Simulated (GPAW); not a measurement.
# Core-hole calculation of the Cl K edge in CsGeCl3 (R3m)

What does one-electron theory with a core hole give for the Cl K edge of CsGeCl3 (R3m)?

Program: GPAW 26.7.0. Level of theory: X-ray absorption from dipole matrix elements to empty bands, plane-wave PAW LDA. Results are calculated unless marked as measured.

### 1. Set-up

The structure is trigonal, space group R3m (No. 160). The conventional cell has a = 7.694 Å, b = 7.694 Å, c = 9.535 Å, α = 90.00°, β = 90.00°, γ = 120.00°. Nearest to Cs lie 12 Cl at 3.86 to 3.90 Å. Nearest to Ge lie 3 Cl at 2.37 Å. Nearest to Cl lie 2 Ge at 2.37 to 3.10 Å and 4 Cs at 3.86 to 3.90 Å. Farther neighbours and most contacts between anions are not listed.

Coordinates:

```cif
data_structure
_symmetry_space_group_name_H-M 'P 1'
_symmetry_Int_Tables_number 1
_cell_length_a 5.4619
_cell_length_b 5.4619
_cell_length_c 5.4619
_cell_angle_alpha 89.546
_cell_angle_beta 89.546
_cell_angle_gamma 89.546
_cell_volume 162.93
loop_
_atom_site_label
_atom_site_type_symbol
_atom_site_fract_x
_atom_site_fract_y
_atom_site_fract_z
_atom_site_occupancy
Cs1 Cs 0.99840 0.99840 0.99840 1
Ge2 Ge 0.51553 0.51553 0.51553 1
Cl3 Cl 0.94864 0.49671 0.49671 1
Cl4 Cl 0.49671 0.94864 0.49671 1
Cl5 Cl 0.49671 0.49671 0.94864 1
```

### 2. The field without a hole

A plain self-consistent run shows whether there is a gap, which decides the set-up of the core-hole run.

scf.py

```python
import numpy as np
from ase import Atoms
from ase.parallel import parprint, paropen
from gpaw import GPAW, PW, FermiDirac, Mixer, MixerDif, setup_paths
from gpaw.test import gen
setup_paths.insert(0, '.')
gen('Cl', name='nch1s', xcname='LDA', corehole=(1, 0, 0), write_xml=True)
from gpaw.mpi import world
world.barrier()

atoms = Atoms('CsGeCl3',
    cell=[[3.84681639, 2.22096048, 3.17830053],
     [-3.84681639, 2.22096048, 3.17830053],
     [0, -4.44192096, 3.17830053]],
    scaled_positions=[[0.99840335, 0.99840335, 0.99840335],
     [0.51553315, 0.51553315, 0.51553315],
     [0.94863817, 0.49671267, 0.49671267],
     [0.49671267, 0.94863817, 0.49671267],
     [0.49671267, 0.49671267, 0.94863817]],
    pbc=True)
atoms.calc = calc = GPAW(legacy_gpaw=True, mode=PW(430), xc='LDA', setups={2: 'nch1s'},
    kpts={'size': (5, 5, 5), 'gamma': True}, occupations=FermiDirac(0.05),
    charge=0, mixer=Mixer(0.1, 5, 50), maxiter=150,
    convergence={'density': 0.0001}, txt='scf.txt')
energy = atoms.get_potential_energy() + calc.get_reference_energy()
ef = calc.get_fermi_level()
out = dict(energy=energy, fermi=ef, forces=atoms.get_forces().tolist())
parprint(f'all-electron energy {energy:.4f} eV, Fermi level {ef:.4f} eV')
ev = np.array([[calc.get_eigenvalues(k, s) for k in range(len(calc.get_ibz_k_points()))] for s in range(calc.get_number_of_spins())])
out['homo'], out['lumo'], out['counts'] = ev[ev < ef].max(), ev[ev > ef].min(), sorted(set((ev < ef).sum((0, 2)).tolist()))
out['filled'] = (ev[:, 0] < ef).sum(1).tolist()
import json
with paropen('out.json', 'w') as f:
    json.dump(out, f)
```

On the command line:

```bash
$ OMP_NUM_THREADS=1 mpirun -n 4 gpaw python scf.py
```

Numbers of over 12 decimals in the logs are rounded to 6 here.

Log:

```text
Input parameters:
  convergence: {density: 0.0001}
  kpts: {gamma: True,
         size: (5, 5, 5)}
  maxiter: 150
  mixer: {backend: pulay,
          beta: 0.1,
          method: separate,
          nmaxold: 5,
          weight: 50}
  mode: {ecut: 430.0,
         name: pw}
  occupations: {fixmagmom: False,
                name: fermi-dirac,
                width: 0.05}
  setups: {2: nch1s}

Initialize ...

[... PAW data sets ...]

Reference energy: -306209.471884  # eV

Spin-paired calculation

[... convergence settings ...]
Symmetries present (total): 1
  [... symmetry matrices ...]

125 k-points: 5 x 5 x 5 Monkhorst-Pack grid
63 k-points in the irreducible part of the Brillouin zone
       k-points in crystal coordinates                weights
   0:     0.00000000    0.00000000    0.00000000          1/125
   1:     0.00000000    0.00000000    0.20000000          2/125
   2:     0.00000000    0.00000000    0.40000000          2/125
   3:     0.00000000    0.20000000   -0.40000000          2/125
   4:     0.00000000    0.20000000   -0.20000000          2/125
   5:     0.00000000    0.20000000    0.00000000          2/125
   6:     0.00000000    0.20000000    0.20000000          2/125
   7:     0.00000000    0.20000000    0.40000000          2/125
   8:     0.00000000    0.40000000   -0.40000000          2/125
   9:     0.00000000    0.40000000   -0.20000000          2/125
          ...
  62:     0.40000000    0.40000000    0.40000000          2/125

Wave functions: Plane wave expansion
  Cutoff energy: 430.000 eV
  Number of coefficients (min, max): 3275, 3313
  Pulay-stress correction: 0.000000 eV/Ang^3 (de/decut=0.000000)
  Using FFTW library
  Wavefunction extrapolation:
    Improved wavefunction reuse through dual PAW basis

Occupation numbers: Fermi-Dirac:
  width: 0.0500  # eV

Eigensolver
   Davidson(niter=2)

Densities:
  Coarse grid: 27*27*27 grid
  Fine grid: 54*54*54 grid
  Total Charge: 0.000000

Density mixing:
  Method: separate
  Backend: pulay
  Linear mixing parameter: 0.1
  old densities: 5
  Width of damping distribution: 1.1
  Damping of long wavelength oscillations: 50

[... Hamiltonian set-up ...]
Number of atoms: 5
Number of atomic orbitals: 21
Number of bands in calculation: 21
Number of valence electrons: 34
Bands to converge: occupied

... initialized

Initializing position-dependent things.

Density initialized from atomic densities
Creating initial wave functions:
  21 bands from LCAO basis set

            Cs

         Cl      Cl

           Cle

Atomic positions and initial magnetic moments

Positions:
   0 Cs    -0.000000    0.000000    9.519678    ( 0.0000,  0.0000,  0.0000)
   1 Ge     0.000000   -0.000000    4.915558    ( 0.0000,  0.0000,  0.0000)
   2 Cl     1.738474    1.003709    6.172461    ( 0.0000,  0.0000,  0.0000)
   3 Cl    -1.738474    1.003709    6.172461    ( 0.0000,  0.0000,  0.0000)
   4 Cl     0.000000   -2.007417    6.172461    ( 0.0000,  0.0000,  0.0000)

Unit cell:
           periodic     x           y           z      points  spacing
  1. axis:    yes    3.846816    2.220960    3.178301    27     0.2023
  2. axis:    yes   -3.846816    2.220960    3.178301    27     0.2023
  3. axis:    yes    0.000000   -4.441921    3.178301    27     0.2023

  Lengths:   5.461891   5.461891   5.461891
  Angles:   89.546228  89.546228  89.546228

Effective grid spacing dv^(1/3) = 0.2023

iter:   1   -19.999760
iter:   2   -19.841511   -1.74  -1.21
iter:   3   -19.572002   -1.98  -1.30
iter:   4   -19.547393   -2.57  -1.55
iter:   5   -19.535182   -2.84  -1.73
iter:   6   -19.533938c  -3.43  -2.30
iter:   7   -19.532057c  -4.15  -2.42
iter:   8   -19.531767c  -4.58  -2.80
iter:   9   -19.531764c  -5.39  -3.16
iter:  10   -19.531744c  -5.93  -3.27
iter:  11   -19.531747c  -5.75  -3.66
iter:  12   -19.531743c  -6.22  -3.67
iter:  13   -19.531742c  -7.67c -3.94
iter:  14   -19.531741c  -8.10c -4.03c

Converged after 14 iterations.

Dipole moment: (-0.000000, -0.000051, 18.598247) |e|*Ang

Energy contributions relative to reference atoms: (reference = -306209.471884)

Kinetic:        +15.628932
Potential:      -17.281283
External:        +0.000000
XC:             -17.820862
Entropy (-ST):   -0.000000
Local:           -0.058528
SIC:             +0.000000
--------------------------
Free energy:    -19.531741
Extrapolated:   -19.531741

Showing only first 2 kpts
 Kpt  Band  Eigenvalues  Occupancy
  0    15      0.07981    2.00000
  0    16      0.27301    2.00000
  0    17      5.79499    0.00000
  0    18      7.17773    0.00000

  1    15      0.05136    2.00000
  1    16      0.43351    2.00000
  1    17      6.18161    0.00000
  1    18      7.04747    0.00000

Fermi level: 3.50284

Gap: 2.689 eV
Transition (v -> c):
  (s=0, k=38, n=16, [0.40, -0.40, -0.40]) -> (s=0, k=58, n=17, [0.40, 0.40, -0.40])
Direct/indirect transitions are different
Direct gap: 2.689 eV
Transition at: (s=0, k=58, n=16, [0.40, 0.40, -0.40])

Forces in eV/Ang:
  0 Cs   -0.00000   -0.00001   -0.00826
  1 Ge    0.00000   -0.00001   -0.14796
  2 Cl    0.05124    0.02957    0.04609
  3 Cl   -0.05124    0.02957    0.04609
  4 Cl    0.00000   -0.05908    0.04617
Scalar-relativistic atomic LDA calculation for Cl (Chlorine, Z=17)
Core hole in 1s state (1s occupation: 2.0)
450 radial gridpoints.
|------------------------------------------------|
|------------------------------------------------|
[... the atom generator's iteration count ...]

Energy contributions:
-------------------------
Kinetic:     +461.711596
XC:           -26.712365
Potential:   -895.068763
-------------------------
Total:       -460.069532

state      eigenvalue         ekin         rmax
-----------------------------------------------
1s^2.0 :  -100.742161   137.761138        0.060
2s^2.0 :    -9.249220    21.499282        0.363
2p^6.0 :    -7.042117    20.643037        0.301
3s^2.0 :    -0.760282     3.449200        1.278
3p^5.0 :    -0.319739     2.486826        1.424
-----------------------------------------------
(units: Bohr and Hartree)

Generating PAW setup
Kinetic energy of the core from tauc = 443.785911
Cutoffs:
rc(s)=1.500
rc(p)=1.500
rc(d)=1.500
rc(vbar)=1.350
rc(comp)=1.500
rc(nct)=1.500

Kinetic energy of the core states: 442.379064
Charge: 0.0
Core electrons: 10.0
Valence electrons: 7.0
Pseudo-core charge: 0.174518
Shape function alpha=4.444
Pseudo-electron charge 7.502891
state    eigenvalue         norm
--------------------------------
3s(2) :    -0.760282     1.143215
*s    :     0.239718
3p(5) :    -0.319739     1.008389
*p    :     0.680261
*d    :     0.000000
--------------------------------

Diagonalizing with gridspacing h=0.050

state   all-electron     PAW
-------------------------------
3s:      -0.760282    -0.760987
3p:      -0.319739    -0.320416
*d:                    0.046341
*f:                    0.076040
-------------------------------
all-electron energy -306229.0036 eV, Fermi level 3.5028 eV
```

Elapsed: 25 s, on 4 MPI ranks of Arm Neoverse V1, shared host; peak memory 0.22 GiB; 96 s of CPU time.

The mesh shows a gap of 2.69 eV, so the hole is first treated in a charged cell, without the excited electron.

### 3. Spectrum without a core hole, Cl atom 3

Without a hole the spectrum is the empty density of states of the right symmetry on the absorber, weighted by matrix elements. It needs only the small cell and serves as the baseline. The data set with a hole of occupation 0 only carries the core orbital.

The absorber has 1 Ge at 2.37 Å (terminal, site symmetry m).

xas.py

```python
import numpy as np
from ase import Atoms
from ase.parallel import parprint, paropen
from gpaw import GPAW, PW, FermiDirac, Mixer, MixerDif, setup_paths
from gpaw.test import gen
setup_paths.insert(0, '.')
gen('Cl', name='nch1s', xcname='LDA', corehole=(1, 0, 0), write_xml=True)
from gpaw.mpi import world
world.barrier()

atoms = Atoms('CsGeCl3',
    cell=[[3.84681639, 2.22096048, 3.17830053],
     [-3.84681639, 2.22096048, 3.17830053],
     [0, -4.44192096, 3.17830053]],
    scaled_positions=[[0.99840335, 0.99840335, 0.99840335],
     [0.51553315, 0.51553315, 0.51553315],
     [0.94863817, 0.49671267, 0.49671267],
     [0.49671267, 0.94863817, 0.49671267],
     [0.49671267, 0.49671267, 0.94863817]],
    pbc=True)
atoms.calc = calc = GPAW(legacy_gpaw=True, mode=PW(430), xc='LDA', setups={2: 'nch1s'},
    kpts={'size': (5, 5, 5), 'gamma': True}, occupations=FermiDirac(0.02),
    charge=0, mixer=Mixer(0.1, 5, 50), maxiter=150,
    convergence={'density': 0.0001}, txt='scf.txt')
energy = atoms.get_potential_energy() + calc.get_reference_energy()
ef = calc.get_fermi_level()
out = dict(energy=energy, fermi=ef, forces=atoms.get_forces().tolist())
parprint(f'all-electron energy {energy:.4f} eV, Fermi level {ef:.4f} eV')
ev = np.array([[calc.get_eigenvalues(k, s) for k in range(len(calc.get_ibz_k_points()))] for s in range(calc.get_number_of_spins())])
out['homo'], out['lumo'], out['counts'] = ev[ev < ef].max(), ev[ev > ef].min(), sorted(set((ev < ef).sum((0, 2)).tolist()))
out['filled'] = (ev[:, 0] < ef).sum(1).tolist()

from ase.units import Ha
from gpaw.xas import dipole_matrix_elements
nb = int(calc.get_number_of_electrons() / 2) + 100
top, nb = nb, nb + 8 + nb // 12
nscf = calc.fixed_density(kpts={'size': (3, 3, 3), 'gamma': True}, nbands=nb,
    convergence={'bands': top, 'eigenstates': 1e-5}, maxiter=60, txt='nscf.txt')
cell = atoms.cell.array
ops = [cell.T @ U.T @ np.linalg.inv(cell.T) for U in nscf.wfs.kd.symmetry.op_scc]
filled = [17]  # bands filled in the ground state, by spin
E = np.arange(-25, 34, 0.1)
fwhm = np.interp(E, [4, 25], [0.9, 3.5])
Y, X, zero, highest = 0, 0, 1e9, 1e9
for spin in range(nscf.get_number_of_spins()):
    wfs = nscf.wfs
    A = dipole_matrix_elements(wfs.setups[2])
    eps = np.zeros((wfs.kd.nibzkpts, nb))
    d = np.zeros((3, A.shape[1], wfs.kd.nibzkpts, nb), complex)
    for kpt in wfs.kpt_u:
        if kpt.s == spin and 2 in kpt.P_ani:
            eps[kpt.k] = kpt.eps_n * Ha
            d[:, :, kpt.k] = (kpt.weight * wfs.nspins / 2) ** 0.5 * np.inner(A, kpt.P_ani[2])
    world.sum(eps)
    world.sum(d)
    T = np.einsum('amkn,bmkn->abkn', d, d.conj()).real
    T = sum(np.einsum('ai,ijkn,bj->abkn', R, T, R) for R in ops) / len(ops)
    empty = np.ones_like(eps, bool) & (np.arange(nb) >= filled[spin])
    zero, highest = min(zero, eps[empty].min()), min(highest, eps[:, top - 1].min())
    lines = [(eps, T, empty)] if spin == 0 else lines + [(eps, T, empty)]
for eps, T, empty in lines:
    f = np.einsum('aakn->akn', T).reshape(3, -1)
    x = eps.ravel() - zero
    w = np.interp(x, E, fwhm) / 2.35482
    g = np.exp(-0.5 * ((E[:, None] - x) / w) ** 2) / (w * (2 * np.pi) ** 0.5)
    Y = Y + (f * empty.ravel()) @ g.T
    X = X + (f * ~empty.ravel()) @ g.T
out.update(E=E.round(2).tolist(), xas=Y.tolist(), xes=X.tolist(), zero=zero, valid=highest - zero, nk=len(eps), nb=nb)
for i in range(0, len(E), 10):
    parprint(f'{E[i]:7.2f}', *(f'{v:10.3e}' for v in Y[:, i]))
import json
with paropen('out.json', 'w') as f:
    json.dump(out, f)
```

On the command line:

```bash
$ OMP_NUM_THREADS=1 mpirun -n 4 gpaw python xas.py
```

Log:

```text
Input parameters:
  convergence: {density: 0.0001}
  kpts: {gamma: True,
         size: (5, 5, 5)}
  maxiter: 150
  mixer: {backend: pulay,
          beta: 0.1,
          method: separate,
          nmaxold: 5,
          weight: 50}
  mode: {ecut: 430.0,
         name: pw}
  occupations: {fixmagmom: False,
                name: fermi-dirac,
                width: 0.02}
  setups: {2: nch1s}

Initialize ...

[...]
*p    :     0.680261
*d    :     0.000000
--------------------------------

Diagonalizing with gridspacing h=0.050

state   all-electron     PAW
-------------------------------
3s:      -0.760282    -0.760987
3p:      -0.319739    -0.320416
*d:                    0.046341
*f:                    0.076040
-------------------------------
all-electron energy -306229.0036 eV, Fermi level 3.5028 eV
[...]
32.00  1.628e-06  1.615e-06  1.742e-06
  33.00  1.580e-06  1.637e-06  1.742e-06
[key lines of the parts left out:]
Converged after 14 iterations.
Dipole moment: (-0.000000, -0.000051, 18.598247) |e|*Ang
Free energy:    -19.531741
Fermi level: 3.50284
```

The job ended after 59 s (4 MPI ranks; peak memory 0.3 GiB; 3.9 min of CPU time).

The Cl K spectrum, Cl atom 3, no core hole (energy from the lowest empty level; intensity scaled to a mean of 1 over the first 20 eV; polarised curves are means over the symmetry-equivalent atoms):

```
E (eV)  isotropic  ε ⊥ c  ε ∥ c
  -2.0       0.00   0.00   0.00
  -1.5       0.00   0.00   0.00
  -1.0       0.02   0.02   0.02
  -0.5       0.35   0.35   0.34
   0.0       1.46   1.48   1.42
   0.5       1.67   1.69   1.63
   1.0       0.62   0.62   0.62
   1.5       0.62   0.58   0.71
   2.0       2.02   1.98   2.11
   2.5       2.35   2.42   2.22
   3.0       1.74   1.84   1.54
   3.5       1.54   1.64   1.35
   4.0       0.88   0.92   0.81
   4.5       0.86   0.86   0.87
   5.0       1.06   1.06   1.04
   5.5       1.15   1.19   1.07
   6.0       0.93   0.96   0.87
   6.5       0.66   0.66   0.67
   7.0       0.45   0.42   0.49
   7.5       0.40   0.38   0.43
   8.0       0.49   0.49   0.49
   8.5       0.61   0.62   0.58
   9.0       0.72   0.75   0.66
   9.5       0.75   0.79   0.66
  10.0       0.72   0.76   0.65
  10.5       0.74   0.77   0.70
  11.0       0.84   0.85   0.81
  11.5       0.92   0.93   0.90
  12.0       0.96   0.96   0.96
  12.5       1.01   0.98   1.06
  13.0       1.09   1.03   1.20
  13.5       1.17   1.08   1.33
  14.0       1.20   1.11   1.37
  14.5       1.15   1.09   1.28
  15.0       1.07   1.04   1.13
  15.5       0.99   0.99   0.99
  16.0       0.94   0.95   0.91
  16.5       0.89   0.91   0.86
  17.0       0.85   0.86   0.82
  17.5       0.82   0.83   0.79
  18.0       0.83   0.85   0.79
  18.5       0.90   0.92   0.86
  19.0       1.00   1.02   0.96
  19.5       1.09   1.10   1.06
  20.0       1.12   1.13   1.09
  20.5       1.09   1.10   1.05
  21.0       1.01   1.03   0.97
  21.5       0.92   0.95   0.87
  22.0       0.85   0.88   0.80
  22.5       0.82   0.84   0.78
  23.0       0.81   0.83   0.79
  23.5       0.83   0.84   0.82
  24.0       0.86   0.86   0.87
  24.5       0.89   0.89   0.91
  25.0       0.93   0.91   0.95
  25.5       0.96   0.94   1.00
  26.0       0.99   0.96   1.04
  26.5       1.02   0.98   1.09
  27.0       1.05   1.01   1.13
  27.5       1.07   1.02   1.16
  28.0       1.07   1.03   1.16
  28.5       1.06   1.02   1.13
  29.0       1.02   0.99   1.08
  29.5       0.96   0.94   1.01
  30.0       0.91   0.88   0.95
  30.5       0.85   0.83   0.89
  31.0       0.80   0.78   0.84
```

Main maxima below 24 eV (height): 0.3 eV (1.84), 2.3 eV (2.50), 5.4 eV (1.16), 14.0 eV (1.20) and 20.0 eV (1.12). A K edge sees empty p states on the absorber.

The same matrix elements for filled bands give the Cl K emission of Cl atom 3 (ground-state approximation; energy from the lowest empty level, largest value 1):

```
E (eV)  emission
-24.00      0.00
-23.25      0.00
-22.50      0.00
-21.75      0.00
-21.00      0.00
-20.25      0.00
-19.50      0.00
-18.75      0.00
-18.00      0.00
-17.25      0.00
-16.50      0.00
-15.75      0.00
-15.00      0.00
-14.25      0.00
-13.50      0.00
-12.75      0.00
-12.00      0.00
-11.25      0.04
-10.50      0.04
 -9.75      0.01
 -9.00      0.00
 -8.25      0.06
 -7.50      0.23
 -6.75      0.42
 -6.00      0.80
 -5.25      0.89
 -4.50      0.22
 -3.75      0.10
 -3.00      0.01
 -2.25      0.00
 -1.50      0.00
 -0.75      0.00
  0.00      0.00
  0.75      0.00
  1.50      0.00
  2.25      0.00
  3.00      0.00
```

Emission maxima: -5.6 eV (1.00).

### 4. Reference energy of the supercell

The photon energy needs a difference of total energies, so the cell and mesh of the coming hole run are first run without a hole.

Changes to scf.py since step 2:

```diff
@@ -10,14 +10,19 @@
 
-atoms = Atoms('CsGeCl3',
-    cell=[[3.84681639, 2.22096048, 3.17830053],
-     [-3.84681639, 2.22096048, 3.17830053],
-     [0, -4.44192096, 3.17830053]],
-    scaled_positions=[[0.99840335, 0.99840335, 0.99840335],
-     [0.51553315, 0.51553315, 0.51553315],
-     [0.94863817, 0.49671267, 0.49671267],
-     [0.49671267, 0.94863817, 0.49671267],
-     [0.49671267, 0.49671267, 0.94863817]],
+atoms = Atoms('Cs2Ge2Cl6',
+    cell=[[-7.69363278, 0, 0],
+     [3.84681639, -6.66288144, 0],
+     [3.84681639, -2.22096048, 6.35660107]],
+    scaled_positions=[[0.49920168, 0.50079832, 0.49760502],
+     [0.99920168, 0.00079833, 0.99760502],
+     [0.25776657, 0.74223343, 0.77329972],
+     [0.75776657, 0.24223343, 0.27329972],
+     [0.02239359, 0.52568092, 0.97103176],
+     [0.52239358, 0.02568091, 0.47103176],
+     [0.47431908, 0.52568092, 0.97103176],
+     [0.97431908, 0.02568091, 0.47103176],
+     [0.47431908, 0.97760642, 0.97103176],
+     [0.97431908, 0.47760642, 0.47103176]],
     pbc=True)
-atoms.calc = calc = GPAW(legacy_gpaw=True, mode=PW(430), xc='LDA', setups={2: 'nch1s'},
-    kpts={'size': (5, 5, 5), 'gamma': True}, occupations=FermiDirac(0.05),
+atoms.calc = calc = GPAW(legacy_gpaw=True, mode=PW(430), xc='LDA', setups={4: 'nch1s'},
+    kpts={'size': (2, 2, 2), 'gamma': True}, occupations=FermiDirac(0.02),
     charge=0, mixer=Mixer(0.1, 5, 50), maxiter=150,
```

On the command line:

```bash
$ OMP_NUM_THREADS=1 mpirun -n 4 gpaw python scf.py
```

Log:

```text
Input parameters:
  convergence: {density: 0.0001}
  kpts: {gamma: True,
         size: (2, 2, 2)}
  maxiter: 150
  mixer: {backend: pulay,
          beta: 0.1,
          method: separate,
          nmaxold: 5,
          weight: 50}
  mode: {ecut: 430.0,
         name: pw}
  occupations: {fixmagmom: False,
                name: fermi-dirac,
                width: 0.02}
  setups: {4: nch1s}

Initialize ...

[...]
3s(2) :    -0.760282     1.143215
*s    :     0.239718
3p(5) :    -0.319739     1.008389
*p    :     0.680261
*d    :     0.000000
--------------------------------

Diagonalizing with gridspacing h=0.050

state   all-electron     PAW
-------------------------------
3s:      -0.760282    -0.760987
3p:      -0.319739    -0.320416
*d:                    0.046341
*f:                    0.076040
-------------------------------
all-electron energy -612457.9462 eV, Fermi level 3.5639 eV
[key lines of the parts left out:]
Converged after 14 iterations.
Dipole moment: (-0.163123, 0.094181, 33.264192) |e|*Ang
Free energy:    -39.002455
Fermi level: 3.56388
```

The job ended after 19 s (4 MPI ranks; peak memory 0.28 GiB).

Reference energy: -612457.946 eV with the cores included.

(Continued in part 2 of 3.)

[Banner, clock and machine lines of the logs are left out without a mark of their own.]

[Logs are printed without paths, hosts, clocks, repeated set-up lines and the standing remarks that a program may print on its own settings, such as how far it seeks lower states.]

[Hosts, paths, dates, database ids (printed as entryN), source tags and the programs' standing remarks are cut or masked in the printed files.]

[Lists of maxima count a maximum above −3 eV only where it reaches 4 % of the highest in the window and stands out from its surroundings by 2 % of it (1.5 % where it reaches 55 %); shoulders and weaker maxima are passed over, and of the rest the first, up to two pre-edge ones and the few strongest are named.]
